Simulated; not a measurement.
# How well the gap of VAg3O4 (C2/c) can be computed, part 2 of 3

The study climbs from cheap functionals to G0W0 on VAg3O4 (C2/c) and then asks what each convergence step is worth.

Density functionals, hybrids, G0W0, plane waves, PAW. Known limits of the many-body steps: not at the basis limit; no spin polarisation; d shell near the gap, gap tends to lie low; d states lean on the start; no spin-orbit coupling; coarse k mesh.

So far. Step 5 (PBE0): The gap stands +1.98 eV against LDA. Step 6 (Dielectric tensor): One over ε∞ averages 0.15, under the quarter of exact exchange in PBE0, which by this rule of thumb may open the gap too far.

In doubt: the elements are of a kind flagged for part-filled d or f shells, though by formal charges that shell is empty here, so the flag may not apply; masses and optical values from hybrid runs of this build are listed as unsure (step 11), which bears on the screening that GW takes from such a start.

**7. G0W0, 4×4×2 mesh, 159 empty bands, screening to 45 eV**

Now the one-shot GW correction: screening in the RPA, then the self-energy of the levels asked for.

This step: G0W0 on LDA, plane waves, PAW.

Input file input.yaml:

```yaml
crystal:
  lattice:
    - [5.08835, -2.48935, 0.0]
    - [5.08835, 2.48935, 0.0]
    - [-4.4278563185, 0.0, 9.2053392351]
  atoms:
    - { symbol: V, position: [0.53616, 0.46384, 0.25] }
    - { symbol: V, position: [0.46384, 0.53616, 0.75] }
    - { symbol: Ag, position: [0.21932, 0.30098, 0.40231] }
    - { symbol: Ag, position: [0.69902, 0.78068, 0.09769] }
    - { symbol: Ag, position: [0.78068, 0.69902, 0.59769] }
    - { symbol: Ag, position: [0.30098, 0.21932, 0.90231] }
    - { symbol: Ag, position: [0.0, 0.0, 0.0] }
    - { symbol: Ag, position: [0.0, 0.0, 0.5] }
    - { symbol: O, position: [0.85462, 0.38242, 0.21073] }
    - { symbol: O, position: [0.61758, 0.14538, 0.28927] }
    - { symbol: O, position: [0.14538, 0.61758, 0.78927] }
    - { symbol: O, position: [0.38242, 0.85462, 0.71073] }
    - { symbol: O, position: [0.24073, 0.57213, 0.1027] }
    - { symbol: O, position: [0.42787, 0.75927, 0.3973] }
    - { symbol: O, position: [0.75927, 0.42787, 0.8973] }
    - { symbol: O, position: [0.57213, 0.24073, 0.6027] }
kpoints:
  mp_grid: { grid: [4, 4, 2] }
hamiltonian:
  xc: lda
scf:
  occupations: { method: fixed }
gw:
  n_empty_bands: 159
  ecut_chi: 45
  qp_bands: [v4, c4]
  qp_kpoints: band_edges
  screening: { model: contour_deformation }
```

Started as:

```bash
$ dft run input.yaml --threads 24 --pin off --max-ram 82944MiB --backend cuda --events-out ev --progress --plain --runs-dir out --devices 1 --max-vram 78GiB
```

Numbers of over 12 decimals in the logs are rounded to 6 here.

What it wrote:

```text
GPUs: using 1 of 1 available (devices: 1).
[...]
Crystal: 16 atoms, lattice volume = 233.202 Å³
Basis set: ecut = 420 eV, 4553 PW (Γ)
Bands: 113, of which v1, the nominal top of the filled ones, is band 94 counted from 1 (93 counted from 0)
Symmetry: 4 space group operations
[...]
k-points: 14 of 32
[...]
12    97     11.1876   -16.4669    -5.6913   -24.0204  0.7004    13.2276    13.0498  root ?
    12    98     11.5107   -16.5838    -5.8991   -24.3080  0.6876    13.5344    13.3358  root ?
[...]
13    95     10.9902   -14.4697    -4.8858   -20.9335  0.7270    12.6657    12.5682  root
    13    96     10.9902   -14.4697    -4.8858   -20.9335  0.7270    12.6657    12.5682  root
    13    97     11.1755   -15.0265    -3.5635   -19.8234  0.7430    12.4640    12.4089  root
    13    98     11.1755   -15.0265    -3.5635   -19.8234  0.7430    12.4640    12.4089  root
[key lines of the parts left out:]
SCF converged after 10 iterations
```

It took 10 s on 1 × NVIDIA GB200 (shared by 2 runs) with 24 threads of Arm Neoverse V2, shared host; peak memory 1.7 GiB; 31 s of CPU time.

This step gave:

- bands summed: 253
- RPA ε∞ on this mesh (eigenvalues): 6.325, 6.327, 7.255
- plane waves in the screening matrix: 165
- G0W0 gap on the mesh: 1.599 eV
- k of the valence top: 0.25, -0.25, 0
- k of the conduction bottom: 0, 0, 0
- starting gap on the mesh: 0.8578 eV
- least direct G0W0 gap on the computed points: 2.212 eV

The gap on the mesh goes from 0.86 eV to 1.60 eV, a correction of +0.74 eV. Between the two edge states, bare exchange in place of the xc potential would open the gap by 7.31 eV, and correlation takes back 6.56 eV. The start differs from the 0.81 eV found before because this mesh misses an edge.

**8. G0W0, 4×4×2 mesh, 452 empty bands, screening to 90 eV**

Another rung: the empty bands reach about as high as the screening cutoff, so the two stay in balance.

Edit input.yaml of step 7 so:

```diff
@@ -29,4 +29,4 @@
 gw:
-  n_empty_bands: 159
-  ecut_chi: 45
+  n_empty_bands: 452
+  ecut_chi: 90
   qp_bands: [v4, c4]
```

What it wrote:

```text
GPUs: using 1 of 1 available (devices: 1).
[...]
Crystal: 16 atoms, lattice volume = 233.202 Å³
Basis set: ecut = 420 eV, 4553 PW (Γ)
Bands: 113, of which v1, the nominal top of the filled ones, is band 94 counted from 1 (93 counted from 0)
Symmetry: 4 space group operations
[...]
k-points: 14 of 32
[...]
13    93      9.1567   -31.3759     4.4706   -26.8139  0.7102     9.0651     9.0654  root
    13    94      9.1567   -31.3759     4.4706   -26.8139  0.7102     9.0651     9.0654  root
    13    95     10.9902   -14.4697    -5.2587   -20.9335  0.7215    12.2624    12.1952  root ?
    13    96     10.9902   -14.4697    -5.2587   -20.9335  0.7215    12.2624    12.1952  root ?
    13    97     11.1755   -15.0265    -3.8352   -19.8234  0.7378    12.1688    12.1373  root
    13    98     11.1755   -15.0265    -3.8352   -19.8234  0.7378    12.1688    12.1373  root
[key lines of the parts left out:]
SCF converged after 10 iterations
```

Elapsed: 20 s, on 1 × NVIDIA GB200 (shared by 2 runs) with 24 threads; peak memory 2.6 GiB; 60 s of CPU time.

This step gave:

```
bands summed                                 : 546
RPA ε∞ on this mesh (eigenvalues)            : 6.298, 6.312, 7.240
plane waves in the screening matrix          : 451
G0W0 gap on the mesh                         : 1.624 eV
k of the valence top                         : 0.25, -0.25, 0
k of the conduction bottom                   : 0, 0, 0
starting gap on the mesh                     : 0.8578 eV
least direct G0W0 gap on the computed points : 2.181 eV
```

Against the run with 4×4×2 mesh, 159 empty bands, screening to 45 eV, the gap moves by +0.03 eV.

**9. G0W0, 4×4×2 mesh, 972 empty bands, screening to 150 eV**

Edit input.yaml of step 8 so:

```diff
@@ -29,4 +29,4 @@
 gw:
-  n_empty_bands: 452
-  ecut_chi: 90
+  n_empty_bands: 972
+  ecut_chi: 150.0
   qp_bands: [v4, c4]
```

What it wrote:

```text
GPUs: using 1 of 1 available (devices: 1).
[...]
Crystal: 16 atoms, lattice volume = 233.202 Å³
Basis set: ecut = 420 eV, 4553 PW (Γ)
Bands: 113, of which v1, the nominal top of the filled ones, is band 94 counted from 1 (93 counted from 0)
Symmetry: 4 space group operations
[...]
k-points: 14 of 32
[...]
SCF iter   1: F=—  HF=-54908.483485 eV  |F-HF|=—  |Δ(HF+E_count)|=         —  Δρ=1.87e-2  dr2=7.64e-1  ethr=1.77e-3  ⟨swp⟩=4.6  Hψ=4811  notcnv=0  defer=182
[...]
SCF iter   6: F=—  HF=-54908.302080 eV  |F-HF|=—  |Δ(HF+E_count)|=   1.20e-4  Δρ=2.62e-4  dr2=1.77e-4  ethr=5.33e-7  ⟨swp⟩=2.0  Hψ=2249  notcnv=0  defer=212
[...]
SCF iter   8: F=—  HF=-54908.302080 eV  |F-HF|=—  |Δ(HF+E_count)|=   7.76e-7  Δρ=3.93e-5  dr2=4.67e-6  ethr=9.19e-9  ⟨swp⟩=2.8  Hψ=2593  notcnv=0  defer=174
[...]
SCF iter  10: F=-54908.302080 eV  HF=-54908.302080 eV  |F-HF|=2.66e-8  |Δ(HF+E_count)|=   8.29e-9  Δρ=3.63e-6  dr2=4.33e-8  ethr=5.32e-11  ⟨swp⟩=8.9  Hψ=4663  notcnv=0
SCF 1 converged in 10 iterations: F = -54908.302080 eV  dr2 = 4.33e-8
[...]
SCF converged after 10 iterations
[...]
6    98     11.4481   -17.0834    -6.4369   -24.7176  0.6771    12.7294    12.6454  root
     7    91      8.5834   -30.9086     4.3509   -26.2127  0.7019     8.2337     8.2383  root
     7    92      8.8495   -31.8086     4.5118   -26.9725  0.6989     8.5213     8.5252  root
     7    93      9.0285   -30.6538     4.1571   -26.1824  0.7079     8.7110     8.7142  root
     7    94      9.0660   -30.9633     4.2703   -26.4093  0.7038     8.7798     8.7824  root
     7    95     10.5155   -16.1478    -3.1397   -19.9324  0.7491    11.1693    11.1604  root
     7    96     10.9525   -15.2744    -5.2318   -21.5231  0.7171    12.0062    11.9692  root
     7    97     11.3107   -16.0782    -6.0633   -23.2744  0.6895    12.5057    12.4436  root
     7    98     11.4372   -16.7902    -6.1527   -24.1001  0.6847    12.6623    12.5943  root
     8    91      8.4402   -31.2757     4.3914   -26.5620  0.6926     8.1137     8.1178  root
     8    92      8.7955   -31.7005     4.5057   -26.8747  0.6984     8.4716     8.4754  root
     8    93      9.0670   -31.3959     4.3757   -26.7185  0.7042     8.7625     8.7654  root
     8    94      9.2666   -30.6407     3.9153   -26.4892  0.7087     9.0288     9.0304  root
     8    95     10.8499   -14.0210    -4.6759   -19.5891  0.7347    11.7658    11.7421  root
     8    96     11.0306   -15.3322    -5.3511   -21.7187  0.7103    12.1072    12.0660  root
     8    97     11.3605   -16.2484    -6.1087   -23.5104  0.6894    12.5781    12.5137  root
     8    98     11.5457   -15.3770    -4.8878   -21.1935  0.7142    12.5084    12.4744  root
     9    91      8.6033   -31.9897     4.6089   -27.0740  0.6913     8.2925     8.2964  root
     9    92      8.7807   -31.4530     4.3326   -26.8270  0.6978     8.4842     8.4874  root
     9    93      8.8939   -31.1657     4.3284   -26.5444  0.7016     8.5980     8.6010  root
     9    94      9.2225   -31.0402     4.0770   -26.6960  0.7079     8.9531     8.9552  root
     9    95     10.9255   -14.4861    -3.8699   -19.1014  0.7439    11.6862    11.6710  root
     9    96     11.2054   -15.6394    -5.8207   -22.5653  0.6991    12.3648    12.3106  root
     9    97     11.3800   -15.6851    -5.8468   -22.6211  0.6951    12.5232    12.4691  root
[...]
12    97     11.1876   -16.4669    -6.3493   -24.0204  0.6890    12.4665    12.3917  root ?
[...]
13    91      8.6683   -31.7300     4.5276   -26.8816  0.6950     8.3433     8.3475  root
    13    92      8.6683   -31.7300     4.5276   -26.8816  0.6950     8.3433     8.3475  root
    13    93      9.1567   -31.3759     4.2766   -26.8139  0.7053     8.8689     8.8714  root
    13    94      9.1567   -31.3759     4.2766   -26.8139  0.7053     8.8689     8.8714  root
    13    95     10.9902   -14.4697    -5.4444   -20.9335  0.7177    12.0473    12.0095  root
    13    96     10.9902   -14.4697    -5.4444   -20.9335  0.7177    12.0473    12.0095  root
    13    97     11.1755   -15.0265    -4.0056   -19.8234  0.7341    11.9863    11.9668  root
    13    98     11.1755   -15.0265    -4.0056   -19.8234  0.7341    11.9863    11.9668  root
```

Wall time 55 s (1 × NVIDIA GB200 (shared by 2 runs) with 24 threads); peak memory 5.1 GiB.

This step gave:

- bands summed: 1066
- RPA ε∞ on this mesh (eigenvalues): 6.250, 6.269, 7.197
- plane waves in the screening matrix: 961
- q-points in the mesh: 32
- G0W0 gap on the mesh: 1.682 eV
- k of the valence top: 0.25, -0.25, 0
- k of the conduction bottom: 0, 0, 0
- starting gap on the mesh: 0.8578 eV
- Z at the valence top: 0.7109
- Z at the conduction bottom: 0.7444
- least direct G0W0 gap on the computed points: 2.232 eV

Against the run with 4×4×2 mesh, 452 empty bands, screening to 90 eV, the gap moves by +0.06 eV.

Limits: finite bands, cutoff and mesh; no spin polarisation; d shell near the gap, gap tends to lie low; d states lean on the start; no spin-orbit coupling; coarse k mesh. v1 is the top filled band, c1 the lowest empty one. The levels before and after the correction (eV, zero at the valence-band top of each column):

|  | conduction bottom | valence top |
| --- | --- | --- |
| Kohn-Sham | 0.86 | 0.00 |
| G0W0 | 1.68 | 0.00 |

|  | level | occupation | energy (eV) |
| --- | --- | --- | --- |
| Kohn-Sham | Γ v3 | 2 | -0.699 |
| Kohn-Sham | Γ v2 | 2 | -0.634 |
| Kohn-Sham | Γ v1 | 2 | -0.533 |
| Kohn-Sham | Γ c1 | 0 | 0.858 |
| Kohn-Sham | Γ c2 | 0 | 1.904 |
| Kohn-Sham | Γ c3 | 0 | 2.063 |
| Kohn-Sham | (0.25 -0.25 0) v3 | 2 | -0.785 |
| Kohn-Sham | (0.25 -0.25 0) v2 | 2 | -0.563 |
| Kohn-Sham | (0.25 -0.25 0) v1 | 2 | 0.000 |
| Kohn-Sham | (0.25 -0.25 0) c1 | 0 | 1.207 |
| Kohn-Sham | (0.25 -0.25 0) c2 | 0 | 2.030 |
| Kohn-Sham | (0.25 -0.25 0) c3 | 0 | 2.280 |
| G0W0 | Γ v3 | 2 | -0.826 |
| G0W0 | Γ v2 | 2 | -0.669 |
| G0W0 | Γ v1 | 2 | -0.571 |
| G0W0 | Γ c1 | 0 | 1.682 |
| G0W0 | Γ c2 | 0 | 3.331 |
| G0W0 | Γ c3 | 0 | 3.413 |
| G0W0 | (0.25 -0.25 0) v3 | 2 | -0.837 |
| G0W0 | (0.25 -0.25 0) v2 | 2 | -0.620 |
| G0W0 | (0.25 -0.25 0) v1 | 2 | 0.000 |
| G0W0 | (0.25 -0.25 0) c1 | 0 | 2.360 |
| G0W0 | (0.25 -0.25 0) c2 | 0 | 3.467 |
| G0W0 | (0.25 -0.25 0) c3 | 0 | 3.677 |

How the two edges are built up, in eV (the quasiparticle level is the starting level plus Σx plus Σc less Vxc):

| run | edge | start | Σx | Σc | Vxc | Z | QP |
| --- | --- | --- | --- | --- | --- | --- | --- |
| 253 bands | valence top | 9.45 | -31.02 | 4.45 | -26.71 | 0.72 | 9.59 |
| 253 bands | conduction bottom | 10.31 | -18.24 | -2.12 | -21.24 | 0.75 | 11.19 |
| 546 bands | valence top | 9.45 | -31.02 | 4.26 | -26.71 | 0.72 | 9.40 |
| 546 bands | conduction bottom | 10.31 | -18.24 | -2.28 | -21.24 | 0.75 | 11.02 |
| 1066 bands | valence top | 9.45 | -31.02 | 4.05 | -26.71 | 0.71 | 9.19 |
| 1066 bands | conduction bottom | 10.31 | -18.24 | -2.43 | -21.24 | 0.74 | 10.87 |

**10. G0W0@LDA, 2×2×2 mesh, 452 empty bands, screening to 90 eV**

Only the mesh changes. It samples the long-range screening, which converges on its own terms. Bands and cutoff differ from the step before, so it is read against an earlier run that matches them.

Edit input.yaml of step 9 so:

```diff
@@ -23,3 +23,3 @@
 kpoints:
-  mp_grid: { grid: [4, 4, 2] }
+  mp_grid: { grid: [2, 2, 2] }
 hamiltonian:
@@ -29,4 +29,4 @@
 gw:
-  n_empty_bands: 972
-  ecut_chi: 150.0
+  n_empty_bands: 452
+  ecut_chi: 90
   qp_bands: [v4, c4]
```

What it wrote:

```text
GPUs: using 1 of 1 available (devices: 1).
[...]
Crystal: 16 atoms, lattice volume = 233.202 Å³
Basis set: ecut = 420 eV, 4553 PW (Γ)
Bands: 113, of which v1, the nominal top of the filled ones, is band 94 counted from 1 (93 counted from 0)
Symmetry: 4 space group operations
[...]
k-points: 6 of 8
[...]
3    98     11.6863   -17.1111    -6.2341   -24.7895  0.6736    13.2391    13.1306  root ?
[...]
4    98     11.4991   -16.4776    -6.3856   -24.3086  0.6781    13.0484    12.9445  root ?
[...]
5    95     10.9863   -14.4321    -5.3486   -20.9960  0.7183    12.2598    12.2017  root
     5    96     10.9863   -14.4321    -5.3486   -20.9960  0.7183    12.2598    12.2017  root
     5    97     11.1740   -14.9405    -3.8871   -19.7806  0.7360    12.1561    12.1270  root
     5    98     11.1740   -14.9405    -3.8871   -19.7806  0.7360    12.1561    12.1270  root
[key lines of the parts left out:]
SCF converged after 10 iterations
```

Elapsed: 5 s, on 1 × NVIDIA GB200 (shared by 2 runs) with 24 threads; peak memory 1.8 GiB; 13 s of CPU time.

Numbers from this step:

- bands summed: 546
- RPA ε∞ on this mesh (eigenvalues): 6.428, 6.598, 7.345
- plane waves in the screening matrix: 451
- G0W0 gap on the mesh: 1.722 eV
- k of the valence top: 0, -0.5, -0.5
- k of the conduction bottom: 0, 0, 0
- starting gap on the mesh: 0.9572 eV
- least direct G0W0 gap on the computed points: 2.205 eV

Against the run with 4×4×2 mesh, 452 empty bands, screening to 90 eV, the gap moves by +0.10 eV, while the start moved by +0.10 eV. A band edge is found at another k point on this mesh.

**11. G0W0@HSE06, 4×4×2 mesh, 452 empty bands, screening to 90 eV**

One-shot GW remembers its start. Another functional's orbitals and levels show by how much.

This step: G0W0 on HSE06, plane waves, PAW.

Edit input.yaml of step 10 so:

```diff
@@ -23,5 +23,5 @@
 kpoints:
-  mp_grid: { grid: [2, 2, 2] }
+  mp_grid: { grid: [4, 4, 2] }
 hamiltonian:
-  xc: lda
+  xc: hse06
 scf:
```

What it wrote:

```text
GPUs: using 1 of 1 available (devices: 1).
[...]
Crystal: 16 atoms, lattice volume = 233.202 Å³
Basis set: ecut = 420 eV, 4553 PW (Γ)
Bands: 113, of which v1, the nominal top of the filled ones, is band 94 counted from 1 (93 counted from 0)
Symmetry: 4 space group operations
[...]
k-points: 14 of 32
[...]
7    95     11.3293   -13.5473    -3.2415   -17.3120  0.8099    11.8551    11.8525  root
     7    96     11.8436   -14.0361    -4.8668   -19.6123  0.7728    12.5604    12.5530  root
     7    97     12.2056   -15.2331    -5.4688   -21.5235  0.7490    13.0392    13.0271  root
[...]
13    95     11.9040   -13.7620    -5.1218   -19.5869  0.7684    12.6147    12.6071  root
    13    96     11.9040   -13.7620    -5.1218   -19.5869  0.7684    12.6147    12.6071  root
    13    97     12.0381   -13.1480    -3.6736   -17.4115  0.7982    12.6321    12.6279  root
    13    98     12.0381   -13.1480    -3.6736   -17.4115  0.7982    12.6321    12.6279  root
```

Run time: 64 s. Hardware: 1 × NVIDIA GB200 (shared by 2 runs) with 24 threads; peak memory 3.6 GiB.

Numbers from this step:

```yaml
bands_summed: 546
rpa_eps_infinity_on_this_mesh_eigenvalues: 4.123, 4.156, 4.518
plane_waves_in_the_screening_matrix: 451
g0w0_gap_on_the_mesh: 2.252 eV
k_of_the_valence_top: 0.25, -0.25, 0
k_of_the_conduction_bottom: 0, 0, 0
starting_gap_on_the_mesh: 2.086 eV
least_direct_g0w0_gap_on_the_computed_points: 2.800 eV
```

Against the run with 4×4×2 mesh, 452 empty bands, screening to 90 eV on LDA, the gap moves by +0.63 eV, while the start moved by +1.23 eV.

**12. G0W0@LDA, 4×4×2 mesh, 452 empty bands, screening to 90 eV, plasmon pole**

A plasmon pole stands in for the full frequency dependence of the screening; this run shows what that costs in accuracy.

This step: G0W0 on LDA, plane waves, PAW.

Edit input.yaml of step 11 so:

```diff
@@ -25,3 +25,3 @@
 hamiltonian:
-  xc: hse06
+  xc: lda
 scf:
@@ -33,2 +33,2 @@
   qp_kpoints: band_edges
-  screening: { model: contour_deformation }
+  screening: { model: godby_needs }
```

What it wrote:

```text
GPUs: using 1 of 1 available (devices: 1).
[...]
Crystal: 16 atoms, lattice volume = 233.202 Å³
Basis set: ecut = 420 eV, 4553 PW (Γ)
Bands: 113, of which v1, the nominal top of the filled ones, is band 94 counted from 1 (93 counted from 0)
Symmetry: 4 space group operations
[...]
k-points: 14 of 32
[...]
7    96     10.9525   -15.2744    -4.8817   -21.5231  0.7872    12.3288    12.3194  root
     7    97     11.3107   -16.0782    -5.5903   -23.2744  0.7728    12.9326    12.9166  root
[...]
13    95     10.9902   -14.4697    -5.1053   -20.9335  0.7881    12.3587    12.3487  root
    13    96     10.9902   -14.4697    -5.1053   -20.9335  0.7881    12.3587    12.3487  root
    13    97     11.1755   -15.0265    -3.7237   -19.8234  0.7997    12.2537    12.2487  root
    13    98     11.1755   -15.0265    -3.7237   -19.8234  0.7997    12.2537    12.2487  root
[key lines of the parts left out:]
SCF converged after 10 iterations
```

It took 18 s on 1 × NVIDIA GB200 (shared by 2 runs) with 24 threads; peak memory 3.1 GiB.

Numbers from this step:

* bands summed: 546
* plasmon-pole fit frequency: 33.34 eV
* RPA ε∞ on this mesh (eigenvalues): 6.298, 6.312, 7.240
* plane waves in the screening matrix: 451
* G0W0 gap on the mesh: 1.620 eV
* k of the valence top: 0.25, -0.25, 0
* k of the conduction bottom: 0, 0, 0
* starting gap on the mesh: 0.8578 eV
* least direct G0W0 gap on the computed points: 2.169 eV

Against the run with 4×4×2 mesh, 452 empty bands, screening to 90 eV, the gap moves by −0.005 eV.

(Continued in part 3 of 3.)

[Paths, hosts, dates, memory and timing lines, banners, echoed tables and standing remarks are left out of the program output.]

[Logs are printed without paths, hosts, clocks, repeated set-up lines and the standing remarks that a program may print on its own settings, such as how far it seeks lower states.]

[Runs of the session that timed out or met a known fault of the program may be left out.]

[Cells called generated may have been cut or substituted from an entry of the Crystallography Open Database or the Materials Project.]

[Hosts, paths, dates, database ids (printed as entryN), source tags and the programs' standing remarks are cut or masked in the printed files.]
